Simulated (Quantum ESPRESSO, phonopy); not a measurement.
## CaSe: optical frequency at Gamma without the LO-TO term against V/V0, fitted and tested on a withheld row

The database entry behind the starting cell differs from later determinations by our own check (0.1 to 0.3 % short, probably kX units), so it need not match the best structure at ambient conditions.

System: CaSe, 1 Ca and 1 Se in the cell, space group Fm-3m. Cell as run: a = 4.150, b = 4.150, c = 4.150 Å, angles 60.0, 60.0, 60.0°, 2 atoms. From the study “CaSe (Fm-3m): a volume series of phonon spectra”.

Method: DFT PBE+D3(BJ), scalar-relativistic, plane waves, GBRV ultrasoft pseudopotentials (Quantum ESPRESSO 7.5). Settings shared by all rows: cutoff 40 Ry. The q-mesh is coarse, and the expansion can converge slowly with it.

The table, with one value held back:

```csv
V/V0,optical frequency at Gamma without the LO-TO term (cm⁻¹)
0.97,198.16
0.985,192.15
1,186.24
1.015,?
1.03,174.75
1.05,167.27
```

Q: What optical frequency at Gamma without the LO-TO term should the row at V/V0 = 1.015 hold? Fit a suitable law to the other rows.

**Law.** A mode with a constant Grüneisen parameter γ obeys ln ω = const − γ ln V, a straight line in u = ln(V/1.015). In symbols, ln ω = c0 + c1 u, with optical frequency at Gamma without the LO-TO term in cm⁻¹.

**Fit.** Least squares on 5 rows: the means are -0.0083334 for u and 5.21148 for ln ω; the sums about the means are Sxx = 0.00419557 and Sxy = -0.00897593. So c1 = Sxy/Sxx = -2.1394 and c0 = 5.21148 − c1 × (-0.0083334) = 5.19365.

```csv
V/V0,u,ln ω,computed,fit,computed − fit
0.97,-0.045348,5.2891,198.16,198.476,-0.316
0.985,-0.030002,5.2583,192.15,192.065,0.085
1,-0.014889,5.2270,186.24,185.955,0.285
1.03,0.01467,5.1634,174.75,174.559,0.191
1.05,0.033902,5.1196,167.27,167.523,-0.253
```

The slope gives γ = −c1 = 2.14: the frequency falls as the cell expands.

**Prediction.** At V/V0 = 1.015, u = 0, the fit gives ln ω = 5.1936, so the law predicts 180.125 cm⁻¹. The computed value is 180.43 cm⁻¹, 0.305 above the prediction (0.2 % of it). The row lies between fitted rows, so this is an interpolation.

Measured cost of this study's runs, whether or not they are used above (PBE+D3(BJ), CaSe, cutoff 40 Ry), on shared hosts:

| program | run | atoms | k-mesh | supercell | hardware | runs | wall time |
| --- | --- | --- | --- | --- | --- | --- | --- |
| Quantum ESPRESSO's pw.x | SCF | 2 | 6×6×6 | – | 4 MPI ranks of Arm Neoverse V2 | 1 | 2.4 s |
| Quantum ESPRESSO's pw.x | cell relaxation | 2 | 8×8×8 | – | 4 MPI ranks of Arm Neoverse V2 | 1 | 15 s |
| Quantum ESPRESSO's pw.x | SCF | 2 | 8×8×8 | – | 4 MPI ranks of Arm Neoverse V2 | 6 | 3.7 to 4.7 s each |
| Quantum ESPRESSO's ph.x | phonons by linear response | 2 | 8×8×8 | – | 4 MPI ranks of Arm Neoverse V2 | 6 | 48 to 79 s each |
| Quantum ESPRESSO's pw.x | SCF | 16 in the unit cell | 3×3×3 | 2×2×2 | 2 MPI ranks of Arm Neoverse V2 | 7 | 2.3 to 3.2 min each |
| Quantum ESPRESSO's d3hess.x | Hessian of the dispersion term | 2 | 8×8×8 | – | 1 thread of Arm Neoverse V2 | 3 | 1.4 s each |

Each time is that of one step. Some steps read the files of earlier runs, which need not all be listed here.

[Logs are printed without paths, hosts, clocks, repeated set-up lines and the standing remarks that a program may print on its own settings, such as how far it seeks lower states.]

[Hosts, paths, dates, database ids (printed as entryN), source tags and the programs' standing remarks are cut or masked in the printed files.]

[A step with changed settings may run another functional than the one named; its input shows which.]
